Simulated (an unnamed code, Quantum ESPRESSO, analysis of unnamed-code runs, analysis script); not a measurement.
Records of electronic-structure calculations. Some values are withheld and marked by numbers in brackets.

**AlN (P6_3mc):N_i, transition levels from a 72-atom cell (Quantum ESPRESSO)**

The cell holds 73 atoms: 36 Al and 37 N. Its edges and angles: a = 9.345 Å, b = 9.345 Å, c = 9.978 Å, α = 90.0°, β = 90.0°, γ = 120.0°. It derives from AlN (space group P6_3mc). Nearest the centre at fractional (0.768, 0.717, 0.095): N73 at 1.14 Å, Al70 at 1.83 Å, Al62 at 1.87 Å, N71 at 1.89 Å, N68 at 1.92 Å, Al65 at 1.94 Å, N60 at 2.36 Å, Al38 at 2.78 Å.

| Item | Value |
| --- | --- |
| method | Quantum ESPRESSO plane-wave DFT, PBEsol, GBRV 1.5 PBEsol potentials; relaxation of all atoms of a defect supercell (and 2 further levels or steps) |
| program | Quantum ESPRESSO 7.5 and analysis script |
| settings of one run | k points one point (1/4, 1/4, 1/4), cutoff 544.228 eV, 151 bands, potential files Al: al_pbesol_v1.uspp.F.UPF, N: n_pbesol_v1.2.uspp.F.UPF, valence Al: 3.0, N: 5.0 e, potential kinds Al: us, N: us, pp set GBRV 1.5 PBEsol, ecut scale 0.9, cell from relaxed with Quantum ESPRESSO at this level in an earlier run |
| cost | 6 runs, 7.2 min in all on 4 MPI ranks of AMD EPYC 9R45, shared host (the runs of this entry) |
| notes | The program’s warnings: the system is metallic, specify occupations. Where such a step puts a carrier into a host band, it costs more at these k-points than at the band edge (no band-filling term is applied), and its value means little; where the carrier stays bound, the too small gap or a large relaxation puts the step outside. At charge +1 filled and empty levels lie within 0.3 eV and only the state without spin was run, so a spin-aligned state could be lower. Keep in mind: one k-point off the zone centre stands for the whole zone; the host was not tested for a distortion of lower energy; PBEsol makes the gap too small and tends to spread out bound carriers. |
| gap of the host | 4.08 eV |
| level (plus 1/0) | [2] |
| level (0/minus 1) | [1] |
| formation energy at charge plus 1, Fermi level at the valence top, the exchanged atoms from their elements | 3.96 eV |
| formation energy at charge 0, Fermi level at the valence top, the exchanged atoms from their elements | 4.84 eV |
| formation energy at charge minus 1, Fermi level at the valence top, the exchanged atoms from their elements | 6.82 eV |

**Question.** What are the withheld values?

[1] level (0/minus 1) (Al36N37 (N_i)): 1.98 eV above the valence top. With Quantum ESPRESSO, N_i has (+1/0) at 0.88 and (0/−1) at 1.98 eV above the valence top, in a gap of 4.08 eV (charges −3 to +1 were run).
[2] level (plus 1/0) (Al36N37 (N_i)): 0.88 eV above the valence top. With Quantum ESPRESSO, N_i has (+1/0) at 0.88 and (0/−1) at 1.98 eV above the valence top, in a gap of 4.08 eV (charges −3 to +1 were run).

[Hosts, paths, dates, database ids (printed as entryN), source tags and the programs' standing remarks are cut or masked in the printed files.]
